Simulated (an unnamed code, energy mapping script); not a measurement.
# EuGa2: J from the energies of magnetic orders, part 2 of 3

How strongly do the moments of EuGa2 couple under PBE+U (7.2 eV)? The plan is to run several orders and fit a Heisenberg model.

PBE with U = 7.2 eV on Eu f, ortho-atomic projectors, SCF threshold 1e-05 eV; plane waves, U on orthogonalised atomic orbitals unless named otherwise, collinear spin, no spin–orbit coupling.

So far. Step 4 (Run 2 (compensated +−; cell A, 6 atoms)): The run ends antiferromagnetic, 3.42 meV a magnetic atom above the parallel order of its cell (energies taken at zero occupation width, not the printed F). Step 5 (Order 3: parallel, cell B of 6 atoms): The run ends ferromagnetic. For each magnetic atom its energy differs from the parallel run of the first cell by -0.51 meV, an error that one common reference would have brought in.

## Step 6: Compensated +− start in cell B (6 atoms)

This order reverses 0 of the 6 neighbours at 4.34 Å and 2 of the 2 neighbours at 4.52 Å, counted for an average magnetic atom.

File input.yaml:

```yaml
crystal:
  lattice:
    - [4.345, 0.0, 0.0]
    - [-2.1725, 3.762880379, 0.0]
    - [0.0, 0.0, 9.04]
  atoms:
    - { symbol: Eu, position: [0.0, 0.0, 0.0], spin: 7.0 }
    - { symbol: Eu, position: [0.0, 0.0, 0.5], spin: -7.0 }
    - { symbol: Ga, position: [0.333333333, 0.666666667, 0.25] }
    - { symbol: Ga, position: [0.333333333, 0.666666667, 0.75] }
    - { symbol: Ga, position: [0.666666667, 0.333333333, 0.25] }
    - { symbol: Ga, position: [0.666666667, 0.333333333, 0.75] }
magnetization:
  spin_polarized: true
kpoints:
  mp_grid: { grid: [10, 10, 5] }
hamiltonian:
  xc: pbe
  hubbard:
    sites:
      - { species: Eu, l: f, u_eff: 7.2 }
      - { site: 0, l: f, u_eff: 7.2, starting_ns: [{ spin: up, occupation_matrix: eu1_major }, { spin: down, occupation_matrix: eu1_minor }] }
      - { site: 1, l: f, u_eff: 7.2, starting_ns: [{ spin: up, occupation_matrix: eu1_minor }, { spin: down, occupation_matrix: eu1_major }] }
    projectors: ortho-atomic
    occupation_matrices:
      eu1_major:
        matrix:
          - [0.995, 0.0, 0.0, 0.0, 0.0, 0.0, 0.0]
          - [0.0, 0.994, 0.0, 0.0, 0.0, 0.0, 0.0]
          - [0.0, 0.0, 0.994, 0.0, 0.0, 0.0, 0.0]
          - [0.0, 0.0, 0.0, 0.992, 0.0, 0.0, 0.0]
          - [0.0, 0.0, 0.0, 0.0, 0.992, 0.0, 0.0]
          - [0.0, 0.0, 0.0, 0.0, 0.0, 0.996, 0.0]
          - [0.0, 0.0, 0.0, 0.0, 0.0, 0.0, 0.993]
      eu1_minor:
        matrix:
          - [0.001, 0.0, 0.0, 0.0, 0.0, 0.0, 0.0]
          - [0.0, 0.001, 0.0, 0.0, 0.0, 0.0, 0.0]
          - [0.0, 0.0, 0.001, 0.0, 0.0, 0.0, 0.0]
          - [0.0, 0.0, 0.0, 0.001, 0.0, 0.0, 0.0]
          - [0.0, 0.0, 0.0, 0.0, 0.001, 0.0, 0.0]
          - [0.0, 0.0, 0.0, 0.0, 0.0, 0.001, 0.0]
          - [0.0, 0.0, 0.0, 0.0, 0.0, 0.0, 0.001]
scf:
  occupations: { method: fermi_dirac, width: 0.1 }
  convergence: { dr2_threshold: 1.0e-05 }
output:
  eigenvalues: true
```

Launch:

```sh
$ dft run input.yaml --threads 4 --pin off --max-ram 8192MiB --backend cpu --events-out ev --progress --plain --runs-dir out
```

Numbers of over 12 decimals in the logs are rounded to 6 here.

Output:

```text
[...]
Crystal: 6 atoms, lattice volume = 147.801 Å³
Basis set: ecut = 420 eV, 2905 PW (Γ)
Bands: 60, of which v1, the nominal top of the filled ones, is band 43 counted from 1 (42 counted from 0)
Symmetry: 24 space group operations
[...]
k-points: 42 of 500
[...]
Starting moments: Σ|m| = 14 μB on 2 of 6 sites
[...]
k-point 1 ↑: bands = [... 39 lower, 9.6243, 9.6243, 10.4811, 10.4811, 10.6779, 10.9441, 11.1116, 11.6615, ... 13 higher]
  k-point 2 ↑: bands = [... 39 lower, 9.7953, 9.7953, 10.1805, 10.1805, 10.7778, 10.9670, 11.7521, 11.9070, ... 13 higher]
  k-point 41 ↓: bands = [... 39 lower, 7.5376, 7.5400, 9.2805, 9.6091, 9.6288, 10.0554, 13.2932, 13.8487, ... 13 higher]
Occupation matrices written to <dir>
[key lines of the parts left out:]
SCF converged after 15 iterations
Magnetization: 0.0000 μB (43.0000 up, 43.0000 down)
Free energy (F): -32667.559304 eV
Fermi energy:    9.632594 eV
```

Run time: 16 s. Hardware: 4 threads of Arm Neoverse V2, shared host; peak memory 0.96 GiB; 62 s of CPU time.

The run ends antiferromagnetic, 8.77 meV a magnetic atom above the parallel order of its cell (energies taken at zero occupation width, not the printed F).

## Step 7: Parallel start in cell C (6 atoms)

The parallel order again, as the reference for this cell.

This run holds the same structure in another cell (b 4.345 → 6.270 Å, c 9.040 → 6.270 Å, α 90.0 → 73.8°, β 90.0 → 69.7°, γ 120.0 → 69.7°).

input.yaml, as its differences from that of step 6:

```diff
@@ -3,11 +3,11 @@
     - [4.345, 0.0, 0.0]
-    - [-2.1725, 3.762880379, 0.0]
-    - [0.0, 0.0, 9.04]
+    - [2.1725, -3.762880379, -4.52]
+    - [2.1725, 3.762880379, -4.52]
   atoms:
     - { symbol: Eu, position: [0.0, 0.0, 0.0], spin: 7.0 }
-    - { symbol: Eu, position: [0.0, 0.0, 0.5], spin: -7.0 }
-    - { symbol: Ga, position: [0.333333333, 0.666666667, 0.25] }
-    - { symbol: Ga, position: [0.333333333, 0.666666667, 0.75] }
-    - { symbol: Ga, position: [0.666666667, 0.333333333, 0.25] }
-    - { symbol: Ga, position: [0.666666667, 0.333333333, 0.75] }
+    - { symbol: Eu, position: [0.5, 0.5, 0.5], spin: 7.0 }
+    - { symbol: Ga, position: [0.25, 0.416666667, 0.083333334] }
+    - { symbol: Ga, position: [0.75, 0.916666666, 0.583333333] }
+    - { symbol: Ga, position: [0.75, 0.583333334, 0.916666666] }
+    - { symbol: Ga, position: [0.25, 0.083333334, 0.416666666] }
 magnetization:
@@ -15,3 +15,3 @@
 kpoints:
-  mp_grid: { grid: [10, 10, 5] }
+  mp_grid: { grid: [10, 10, 10] }
 hamiltonian:
@@ -22,3 +22,3 @@
       - { site: 0, l: f, u_eff: 7.2, starting_ns: [{ spin: up, occupation_matrix: eu1_major }, { spin: down, occupation_matrix: eu1_minor }] }
-      - { site: 1, l: f, u_eff: 7.2, starting_ns: [{ spin: up, occupation_matrix: eu1_minor }, { spin: down, occupation_matrix: eu1_major }] }
+      - { site: 1, l: f, u_eff: 7.2, starting_ns: [{ spin: up, occupation_matrix: eu1_major }, { spin: down, occupation_matrix: eu1_minor }] }
     projectors: ortho-atomic
```

Output:

```text
[...]
Crystal: 6 atoms, lattice volume = 147.801 Å³
Basis set: ecut = 420 eV, 2909 PW (Γ)
Bands: 60, of which v1, the nominal top of the filled ones, is band 43 counted from 1 (42 counted from 0)
Symmetry: 16 space group operations
[...]
k-points: 171 of 1000
[...]
Starting moments: Σ|m| = 14 μB on 2 of 6 sites
[...]
k-point 0 ↑: bands = [... 39 lower, 7.4898, 7.5081, 7.5166, 7.5186, 7.5355, 7.5773, 8.1652, 8.5403, ... 13 higher]
  k-point 1 ↑: bands = [... 39 lower, 7.4873, 7.5017, 7.5056, 7.5168, 7.5318, 7.5718, 8.2253, 8.3492, ... 13 higher]
  k-point 2 ↑: bands = [... 39 lower, 7.4756, 7.4838, 7.4968, 7.5141, 7.5228, 7.5645, 8.1231, 8.3865, ... 13 higher]
  k-point 170 ↓: bands = [... 39 lower, 11.2922, 14.6365, 14.6365, 15.2986, 15.2986, 15.6508, 15.6508, 15.8802, ... 13 higher]
Occupation matrices written to <dir>
[key lines of the parts left out:]
SCF converged after 13 iterations
Magnetization: 14.5220 μB (50.2610 up, 35.7390 down)
Free energy (F): -32667.573581 eV
Fermi energy:    9.654830 eV
```

It took 1.8 min on 4 threads; peak memory 2.4 GiB; 6.7 min of CPU time.

The run ends ferromagnetic. For each magnetic atom its energy differs from the parallel run of the first cell by 0.32 meV, an error that one common reference would have brought in.

## Step 8: Order 6: compensated +−, cell C of 6 atoms

This order reverses 4 of the 6 neighbours at 4.34 Å and 2 of the 2 neighbours at 4.52 Å, counted for an average magnetic atom.

input.yaml, as its differences from that of step 7:

```diff
@@ -7,3 +7,3 @@
     - { symbol: Eu, position: [0.0, 0.0, 0.0], spin: 7.0 }
-    - { symbol: Eu, position: [0.5, 0.5, 0.5], spin: 7.0 }
+    - { symbol: Eu, position: [0.5, 0.5, 0.5], spin: -7.0 }
     - { symbol: Ga, position: [0.25, 0.416666667, 0.083333334] }
@@ -22,3 +22,3 @@
       - { site: 0, l: f, u_eff: 7.2, starting_ns: [{ spin: up, occupation_matrix: eu1_major }, { spin: down, occupation_matrix: eu1_minor }] }
-      - { site: 1, l: f, u_eff: 7.2, starting_ns: [{ spin: up, occupation_matrix: eu1_major }, { spin: down, occupation_matrix: eu1_minor }] }
+      - { site: 1, l: f, u_eff: 7.2, starting_ns: [{ spin: up, occupation_matrix: eu1_minor }, { spin: down, occupation_matrix: eu1_major }] }
     projectors: ortho-atomic
```

Output:

```text
[...]
Crystal: 6 atoms, lattice volume = 147.801 Å³
Basis set: ecut = 420 eV, 2909 PW (Γ)
Bands: 60, of which v1, the nominal top of the filled ones, is band 43 counted from 1 (42 counted from 0)
Symmetry: 8 space group operations
[...]
k-points: 171 of 1000
[...]
Starting moments: Σ|m| = 14 μB on 2 of 6 sites
[...]
k-point 1 ↑: bands = [... 39 lower, 8.5474, 9.1645, 9.3198, 9.3602, 9.5659, 10.5179, 11.0414, 11.8288, ... 13 higher]
  k-point 2 ↑: bands = [... 39 lower, 8.4276, 8.6035, 8.9103, 9.5609, 9.6772, 10.8937, 11.6547, 11.7174, ... 13 higher]
  k-point 170 ↓: bands = [... 39 lower, 8.4440, 8.4662, 9.1807, 9.2306, 9.7486, 9.8775, 11.1020, 11.3067, ... 13 higher]
Occupation matrices written to <dir>
[key lines of the parts left out:]
SCF converged after 13 iterations
Magnetization: 0.0001 μB (43.0000 up, 43.0000 down)
Free energy (F): -32667.559520 eV
Fermi energy:    9.641689 eV
```

Elapsed: 1.7 min, on 4 threads; peak memory 2.5 GiB.

The run ends antiferromagnetic, 7.57 meV a magnetic atom above the parallel order of its cell (energies taken at zero occupation width, not the printed F).

## Step 9: Order 7: parallel, cell D of 9 atoms

The parallel order again, as the reference for this cell.

File input.yaml:

```yaml
crystal:
  lattice:
    - [4.345, 0.0, 0.0]
    - [-2.1725, 3.762880379, 4.52]
    - [0.0, -7.525760758, 4.52]
  atoms:
    - { symbol: Eu, position: [0.666666667, 0.333333333, 0.666666667], spin: 7.0 }
    - { symbol: Eu, position: [0.0, 0.0, 0.0], spin: 7.0 }
    - { symbol: Eu, position: [0.333333333, 0.666666667, 0.333333333], spin: 7.0 }
    - { symbol: Ga, position: [0.944444444, 0.888888889, 0.611111111] }
    - { symbol: Ga, position: [0.277777777, 0.555555556, 0.944444444] }
    - { symbol: Ga, position: [0.611111111, 0.222222222, 0.277777778] }
    - { symbol: Ga, position: [0.388888889, 0.777777778, 0.722222222] }
    - { symbol: Ga, position: [0.722222223, 0.444444444, 0.055555556] }
    - { symbol: Ga, position: [0.055555556, 0.111111111, 0.388888889] }
magnetization:
  spin_polarized: true
kpoints:
  mp_grid: { grid: [10, 10, 5] }
hamiltonian:
  xc: pbe
  hubbard:
    sites:
      - { species: Eu, l: f, u_eff: 7.2 }
      - { site: 0, l: f, u_eff: 7.2, starting_ns: [{ spin: up, occupation_matrix: eu1_major }, { spin: down, occupation_matrix: eu1_minor }] }
      - { site: 1, l: f, u_eff: 7.2, starting_ns: [{ spin: up, occupation_matrix: eu1_major }, { spin: down, occupation_matrix: eu1_minor }] }
      - { site: 2, l: f, u_eff: 7.2, starting_ns: [{ spin: up, occupation_matrix: eu1_major }, { spin: down, occupation_matrix: eu1_minor }] }
    projectors: ortho-atomic
    occupation_matrices:
      eu1_major:
        matrix:
          - [0.995, 0.0, 0.0, 0.0, 0.0, 0.0, 0.0]
          - [0.0, 0.994, 0.0, 0.0, 0.0, 0.0, 0.0]
          - [0.0, 0.0, 0.994, 0.0, 0.0, 0.0, 0.0]
          - [0.0, 0.0, 0.0, 0.992, 0.0, 0.0, 0.0]
          - [0.0, 0.0, 0.0, 0.0, 0.992, 0.0, 0.0]
          - [0.0, 0.0, 0.0, 0.0, 0.0, 0.996, 0.0]
          - [0.0, 0.0, 0.0, 0.0, 0.0, 0.0, 0.993]
      eu1_minor:
        matrix:
          - [0.001, 0.0, 0.0, 0.0, 0.0, 0.0, 0.0]
          - [0.0, 0.001, 0.0, 0.0, 0.0, 0.0, 0.0]
          - [0.0, 0.0, 0.001, 0.0, 0.0, 0.0, 0.0]
          - [0.0, 0.0, 0.0, 0.001, 0.0, 0.0, 0.0]
          - [0.0, 0.0, 0.0, 0.0, 0.001, 0.0, 0.0]
          - [0.0, 0.0, 0.0, 0.0, 0.0, 0.001, 0.0]
          - [0.0, 0.0, 0.0, 0.0, 0.0, 0.0, 0.001]
scf:
  occupations: { method: fermi_dirac, width: 0.1 }
  convergence: { dr2_threshold: 1.0e-05 }
output:
  eigenvalues: true
```

Output:

```text
[...]
Crystal: 9 atoms, lattice volume = 221.702 Å³
Basis set: ecut = 420 eV, 4351 PW (Γ)
Bands: 90, of which v1, the nominal top of the filled ones, is band 65 counted from 1 (64 counted from 0)
Symmetry: 12 space group operations
[...]
k-points: 141 of 500
[...]
Starting moments: Σ|m| = 21 μB on 3 of 9 sites
[...]
k-point 0 ↑: bands = [... 61 lower, 7.4911, 7.4916, 7.5100, 7.5100, 7.5374, 7.5832, 7.5832, 7.9569, ... 21 higher]
  k-point 1 ↑: bands = [... 61 lower, 7.4877, 7.4986, 7.5034, 7.5158, 7.5311, 7.5661, 7.6401, 7.9690, ... 21 higher]
  k-point 2 ↑: bands = [... 61 lower, 7.5040, 7.5088, 7.5118, 7.5174, 7.5192, 7.5763, 7.7858, 8.1601, ... 21 higher]
  k-point 140 ↓: bands = [... 61 lower, 14.4792, 14.6048, 14.6195, 15.1744, 15.2858, 15.5238, 15.5726, 15.5933, ... 21 higher]
Occupation matrices written to <dir>
[key lines of the parts left out:]
SCF converged after 16 iterations
Magnetization: 21.7894 μB (75.3947 up, 53.6053 down)
Free energy (F): -49001.360407 eV
Fermi energy:    9.654380 eV
```

It took 3.7 min on 4 threads; peak memory 4.2 GiB.

The run ends ferromagnetic. For each magnetic atom its energy differs from the parallel run of the first cell by 0.29 meV, an error that one common reference would have brought in.

## Step 10: Uncompensated ++− start in cell D (9 atoms)

Reversing part of the moments probes the couplings between the two sets.

input.yaml, as its differences from that of step 9:

```diff
@@ -8,3 +8,3 @@
     - { symbol: Eu, position: [0.0, 0.0, 0.0], spin: 7.0 }
-    - { symbol: Eu, position: [0.333333333, 0.666666667, 0.333333333], spin: 7.0 }
+    - { symbol: Eu, position: [0.333333333, 0.666666667, 0.333333333], spin: -7.0 }
     - { symbol: Ga, position: [0.944444444, 0.888888889, 0.611111111] }
@@ -26,3 +26,3 @@
       - { site: 1, l: f, u_eff: 7.2, starting_ns: [{ spin: up, occupation_matrix: eu1_major }, { spin: down, occupation_matrix: eu1_minor }] }
-      - { site: 2, l: f, u_eff: 7.2, starting_ns: [{ spin: up, occupation_matrix: eu1_major }, { spin: down, occupation_matrix: eu1_minor }] }
+      - { site: 2, l: f, u_eff: 7.2, starting_ns: [{ spin: up, occupation_matrix: eu1_minor }, { spin: down, occupation_matrix: eu1_major }] }
     projectors: ortho-atomic
```

Output:

```text
Engine: dft, aarch64-unknown-linux-gnu
Pseudopotentials: kind: paw
Pseudopotential: Eu, paw, valence charge 17, recommended cutoff 420 eV (normal), Eu.paw
Pseudopotential: Ga, paw, valence charge 13, recommended cutoff 420 eV (normal), Ga.paw
Functional definition: PBE
  parameter kappa = 0.804
  parameter beta = 0.066725
  exchange = pbe_x(kappa = kappa, mu = beta*pi^2/3)
  correlation = pbe_c(beta = beta)
Crystal: 9 atoms, lattice volume = 221.702 Å³
Basis set: ecut = 420 eV, 4351 PW (Γ)
[...]
SCF iter  14: F=—  HF=-49001.346855 eV  |F-HF|=—  |Δ(HF+E_count)|=   1.12e-2  Δρ=2.20e-4 (↑2.20e-4 ↓1.66e-4)  dr2=5.81e-5  dr2_m=6.04e-5  M=7.264 μB ∫|m|=21.655 μB  β_m=0.59  ethr=1.11e-9  ⟨swp⟩=12.7  Hψ=139310  notcnv=0
iter 15 met the thresholds in force, and the SCF goes on: an eigenvalue changes by 2.02 meV, over its tolerance of 0.50 meV (output.eigenvalues, Limitations)
SCF iter  15: F=-49001.346827 eV  HF=-49001.346820 eV  |F-HF|=7.00e-6  |Δ(HF+E_count)|=   3.50e-5  Δρ=6.00e-5 (↑5.97e-5 ↓6.00e-5)  dr2=2.09e-7  dr2_m=7.27e-6  M=7.264 μB ∫|m|=21.656 μB  β_m=0.74  ethr=1.11e-9  ⟨swp⟩=7.4  Hψ=112158  notcnv=0
```

Run time: 3.7 min. Hardware: 4 threads; peak memory 4.3 GiB.

The run was stopped unfinished when the time set aside for it ran out, so what it printed is not taken as a result.

[end of part 2 of 3]

[Logs and program files are shortened in this print: banners, set-up blocks, solver, clock and traceback lines can be left out without a mark of their own.]

[Logs are printed without paths, hosts, clocks, repeated set-up lines and the standing remarks that a program may print on its own settings, such as how far it seeks lower states.]

[Hosts, paths, dates, database ids (printed as entryN), source tags and the programs' standing remarks are cut or masked in the printed files.]

[Where a cell is said to come from a database of computed structures, the database is the Materials Project.]
